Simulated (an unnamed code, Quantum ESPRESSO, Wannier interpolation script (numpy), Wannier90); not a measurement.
# SnSb: spin Hall conductivity from Wannier functions

Aim: the intrinsic spin Hall conductivity of SnSb and its change with filling.

Method: PBE, plane waves, spinors with spin–orbit coupling; Wannier interpolation on the unnamed code's states.

Most raw output is cut from this account.

### Step 1. Starting point

The structure is trigonal, space group R3m (No. 160). The conventional cell has a = 5.091 Å, b = 5.091 Å, c = 10.127 Å, α = 90.00°, β = 90.00°, γ = 120.00°. Sn has 4 Sb at 2.90 to 2.98 Å nearest. Nearest to Sb lie 4 Sn at 2.90 to 2.98 Å. Farther neighbours are not listed.

As a file:

```cif
data_structure
_symmetry_space_group_name_H-M 'P 1'
_symmetry_Int_Tables_number 1
_cell_length_a 4.4762
_cell_length_b 4.4762
_cell_length_c 4.4762
_cell_angle_alpha 69.320
_cell_angle_beta 69.320
_cell_angle_gamma 69.320
_cell_volume 75.78
loop_
_atom_site_label
_atom_site_type_symbol
_atom_site_fract_x
_atom_site_fract_y
_atom_site_fract_z
_atom_site_occupancy
Sn1 Sn 0.35674 0.35674 0.35674 1
Sb2 Sb 0.64326 0.64326 0.64326 1
```

The cell is taken from the Materials Project. The cell comes from a database of computed structures and need not be a phase that has been made.

### Step 2. The state with spin–orbit coupling

A spin Hall current needs spin–orbit coupling here, so the states are spinors from the start. The run fixes the density and the energy scale for the windows of the Wannier step. A path through the zone is solved too, as a test for the model.

File input.yaml:

```yaml
crystal:
  lattice:
    - [2.545605643, 1.4697061032, 3.375765565]
    - [-2.545605643, 1.4697061032, 3.375765565]
    - [0.0, -2.9394122065, 3.375765565]
  atoms:
    - { symbol: Sn, position: [0.35674, 0.35674, 0.35674] }
    - { symbol: Sb, position: [0.64326, 0.64326, 0.64326] }
kpoints:
  mp_grid: { grid: [5, 5, 5] }
  band_path:
    path:
      - [0.0, 0.0, 0.0]
      - [0.5, 0.5, 0.5]
      - [0.7069688056, 0.2930311944, 0.5]
      - [0.5, -0.2930311944, 0.2930311944]
      - [0.5, 0.0, 0.0]
      - [0.0, 0.0, 0.0]
    npoints: 15
scf:
  occupations: { method: fermi_dirac, width: 0.05 }
  n_extra_bands: 9
  max_iter: 120
  lower_state_search: "off"
hamiltonian:
  xc: pbe
  pseudopotentials: { kind: paw_fr, paw: { folder: soft_1 } }
magnetization:
  noncollinear: true
  spin_orbit: true
output:
  write_bands: true
  eigenvalues: true
checkpoint:
  write: ck
```

Started as:

```sh
$ dft run input.yaml --threads 4 --pin off --max-ram 9216MiB --backend cpu --events-out ev --progress --plain --runs-dir out
```

It took 12 s on 4 threads of Arm Neoverse V1, shared host; peak memory 0.58 GiB.

Numbers from this step:

```
Fermi energy : 7.081 eV
```

The run, held to time reversal, converged; its Fermi energy lies at 7.08 eV on this program's zero.

### Step 3. The Wannier set

The dense sums are done on a tight-binding model made from this coarse mesh. The frozen window covers the Fermi energy, where the model has to be best; the outer window reaches high to give the trial orbitals states to project on.

Trial orbitals: Sn 5s, Sn 5p, Sb 5s and Sb 5p (16 spinor functions). The windows are counted from the Fermi energy of the run before: outer to 10.8 eV above it, frozen to 1.8 eV.

input.yaml, the sections that differ from step 2:

```yaml
kpoints:
  mp_grid: { grid: [5, 5, 5] }
checkpoint:
  read: ck
output:
  wannier:
    kmesh: [4, 4, 4]
    projections:
      - { species: Sn, l: s, shell: 5 }
      - { species: Sn, l: p, shell: 5 }
      - { species: Sb, l: s, shell: 5 }
      - { species: Sb, l: p, shell: 5 }
    seedname: w
    disentanglement: { window: [-4.19, 17.9], frozen_window: [-4.19, 8.88] }
# crystal, scf, hamiltonian, magnetization: as in step 2
```

Wall time 19 s (4 threads); peak memory 0.54 GiB.

The run warns that some states missed the solver's threshold; the test on the path below shows whether that reached the model.

The run wrote the overlaps, projections and energies for the next step.

### Step 4. Interpolation on dense meshes

Now the model is summed over the zone. Several meshes show the convergence; the finer ones use the symmetry of the state to skip equivalent points.

A script picks the subspace from the projections, lowers the spread by a short descent, and takes spin and orbital operators from the orthonormalised projections. Pairs of states closer than 0.02 eV are damped in the spin and orbital sums (the key broadening serves the optics alone). Meshes are rounded to multiples of the Wannier mesh, and the results are averaged over the point group, which imposes its zeros and equalities. The tops of the windows are set anew from the energies on the Wannier mesh. 

File berry.in:

```
seed = w
model = projections
fermi_energy = 7.08142
temperature = 100
threads = 4
electrons = 9
meshes = 24 24 24  52 52 52  76 76 76
reduce_mesh = true
outer_window = -4.19 17.45
frozen_window = -4.19 9.52
subspace_iterations = 15
spread_steps = 150
start = atomic
broadening = 0.05
plane = -0.5 -0.0 -0.5  1 0 0  0 0 1
plane_points = 61
node_window = 0.2
node_mesh = 14
bands_file = bands.tsv
path = 0 0 0  0.5 0.5 0.5  0.70696881 0.29303119 0.5  0.5 -0.29303119 0.29303119  0.5 -0 -0  0 0 0
check_window = 1.5
```

Started as:

```sh
$ python berry.py berry.in
```

Elapsed: 15 s, on 4 threads; peak memory 0.16 GiB; 48 s of CPU time.

Counting electrons on the dense mesh moves the Fermi energy by -120 meV from the typed one; the mesh and smearing of the self-consistent run and the miss of the model all enter. All sums of the script use the moved value.

The model follows the run's bands within 1.5 eV of the Fermi energy to 49 meV r.m.s. and 177 meV at worst, inside the 50 and 400 meV that were set as limits.

Wannier model against the run's bands. The electronic bands at the labelled points (eV, zero at the Fermi level of the self-consistent run; # counts the bands kept):

```
          point     #5     #6     #7     #8    #9   #10   #11   #12
              Γ  -1.23  -1.23  -0.33  -0.33  1.08  1.08  1.44  1.44
0.47 of the way  -1.88  -1.88  -1.48  -1.48  1.77  1.77  2.08  2.08
              T  -2.71  -2.71  -2.36  -2.36  1.58  1.58  1.82  1.82
0.47 of the way  -2.75  -2.70  -1.49  -1.44  1.39  1.41  2.47  2.49
             H2  -3.26  -3.25  -0.04   0.05  1.64  1.68  3.86  4.03
0.47 of the way  -2.14  -2.12   0.32   0.42  1.10  1.12  3.24  3.30
             H0  -3.27  -3.26   0.00   0.10  1.67  1.71  3.87  4.05
0.47 of the way  -2.49  -2.44   1.28   1.71  1.98  2.34  2.59  2.66
              L  -1.24  -1.24  -0.91  -0.91  2.44  2.44  3.20  3.20
0.47 of the way  -1.22  -1.13  -0.69  -0.58  1.98  2.00  2.30  2.30
              Γ  -1.23  -1.23  -0.33  -0.33  1.08  1.08  1.44  1.44
```

The same for DFT:

```
point     #5     #6     #7     #8    #9   #10   #11   #12
    Γ  -1.23  -1.23  -0.33  -0.33  1.08  1.08  1.44  1.44
    T  -2.71  -2.71  -2.36  -2.36  1.58  1.58  1.81  1.81
   H2  -3.34  -3.32   0.02   0.13  1.72  1.76  3.68  3.85
   H0  -3.34  -3.32   0.02   0.13  1.72  1.76  3.68  3.85
    L  -1.25  -1.25  -0.91  -0.91  2.44  2.44  2.88  2.88
    Γ  -1.23  -1.23  -0.33  -0.33  1.08  1.08  1.44  1.44
```

On the meshes from coarse to fine the spin Hall component y:zx at 100 K reads 178, 195 and 172 (hbar/e) S/cm. The last step changes it by about 13 %, so the sum is not converged.

T = 100 K, mesh [76, 76, 76]. The spin Hall conductivity by shift of the Fermi energy, zero at the neutral filling; values in (hbar/e) S/cm:

```
shift of the Fermi energy (eV)   z:xy   x:yz   y:zx
                         -1.50    366    226    322
                         -1.40    378    181    293
                         -1.35    367    164    274
                         -1.25    354    142    211
                         -1.20    338    130    188
                         -1.10    225    111    182
                         -1.00   49.7    138    220
                         -0.95   82.6    138    208
                         -0.85   89.4    131    175
                         -0.75   10.8    135    175
                         -0.70  -15.3    172    226
                         -0.60  -23.1    232    257
                         -0.55  -48.6    246    246
                         -0.45   -109    229    228
                         -0.35   -111    199    206
                         -0.30   -110    134    201
                         -0.20  -80.3    109    196
                         -0.10    -19    101    208
                         -0.05  -18.1   64.6    195
                          0.00    7.2   76.7    172
                          0.05    0.4   34.4    164
                          0.10   18.3   39.5    144
                          0.20   36.4   15.8    116
                          0.30   61.2   -0.2   94.4
                          0.35   76.4   -3.4   82.6
                          0.45    104   -4.4     65
                          0.55    144   -5.9   60.7
                          0.60    163   -6.9   58.7
                          0.70    199   -1.5     53
                          0.75    216   -5.7   50.5
                          0.85    251  -11.9   44.4
                          0.95    288  -19.2   40.6
                          1.00    305  -17.4   38.9
                          1.10    327    4.6   38.2
                          1.20    312   52.4   47.4
                          1.25    282   62.1    3.6
                          1.35    270   63.8  -93.8
                          1.40    257   55.9   -104
                          1.50    216     34   -129
```

Sign(Ω) log10(1 + |Ω|/Å²), Ω along z of the filled states over k along [1.0, 0.0, 0.0] and k along [0.0, 0.0, 1.0].

Ten even steps from '0' (-1.31) to '9' (1.31), each cell a mean:
```
444334444433455446655555565554
443344444333455556655556555544
334444433333344556555565554444
444444333332144556655654444433
444433333322144556655644444334
443333332221044555555644433444
333333322110234555556533444444
333332221100334555555554444443
222222110013334555555443333332
444443223333344544454444444444
444444444444445444555554444444
555555544444555455555555555555
555555555545554556666677655555
766666655444444566689988777777
655555544444444566998877766666
555555664344444567988776666666
555665553444444559877766666655
566555553443344558776666665555
665555543443344558766666555555
555544434444344556666665555566
554444344443344445666555556655
544434444443355445665555566555
```
Columns: k along [1.0, 0.0, 0.0] from -0.5 to 0.5; rows upwards: k along [0.0, 0.0, 1.0] from -0.5 to 0.5.

Touching points found near the Fermi energy:

```
     k1       k2       k3  lower band of the model  E - EF (eV)  Chern number (0: line or unresolved)
-0.2747  -0.2747  -0.0517                        9       -0.166                                     0
```

Lorentzian half width 0.05 eV; sound only where both levels lie in the frozen window. The interband conductivity by photon energy:

```
photon energy (eV)  Re xx = Re yy (S/cm)  Re zz (S/cm)
            0.0000                   146           142
            0.2500                   109           105
            0.5000                   112           106
            0.7500                   150           133
            1.0000                   400           283
            1.2500                  1386           954
            1.5000                  2148          2047
            1.7500                  2956          2969
            2.0000                  4313          2804
            2.2500                  6130          3896
            2.5000                  8102          5768
            2.7500                  7864          6793
            3.0000                  6165          7912
            3.2500                  6404         10781
            3.5000                  6493          9937
            3.7500                  5770          9103
            4.0000                  4836          7823
            4.2500                  4585          5189
            4.5000                  3935          4238
            4.7500                  3492          4091
            5.0000                  3065          4166
            5.2500                  2464          3835
            5.5000                  2042          3134
            5.7500                  1838          2571
            6.0000                  1745          2156
```

### Step 5. Outcome

* spin Hall conductivity y:zx (spin:current,field) at 100 K: 172 (hbar/e) S/cm
* Wannier functions: 16, miss along the path 49 meV r.m.s. near the Fermi energy

**Reading.** The spin Hall conductivity y:zx is 172 (hbar/e) S/cm (in doubt, see below). Within ±1.0 eV this spin Hall component is largest in size, about 257, with the Fermi energy shifted by -0.60 eV; away from zero shift the mesh wasn't checked. In doubt: the spin Hall value (not converged in the mesh; on the coarsest mesh the averaging over the point group removed a part that isn't small against it). The curvature on the map reaches about 45 Å². Only the intrinsic part is computed; wherever there are carriers, scattering adds side-jump and skew parts of either sign. The cell comes from a database of computed structures and need not be a phase that has been made.

[Logs and program files are shortened in this print: banners, set-up blocks, solver, clock and traceback lines can be left out without a mark of their own.]

[Logs are printed without paths, hosts, clocks, repeated set-up lines and the standing remarks that a program may print on its own settings, such as how far it seeks lower states.]

[Hosts, paths, dates, database ids (printed as entryN), source tags and the programs' standing remarks are cut or masked in the printed files.]

[Where a cell is said to come from a database of computed structures, the database is the Materials Project.]

[Lattice constants of own cells that a recipe calls measured were typed without a cited source.]

[This study's Quantum ESPRESSO runs used version 7.5.]
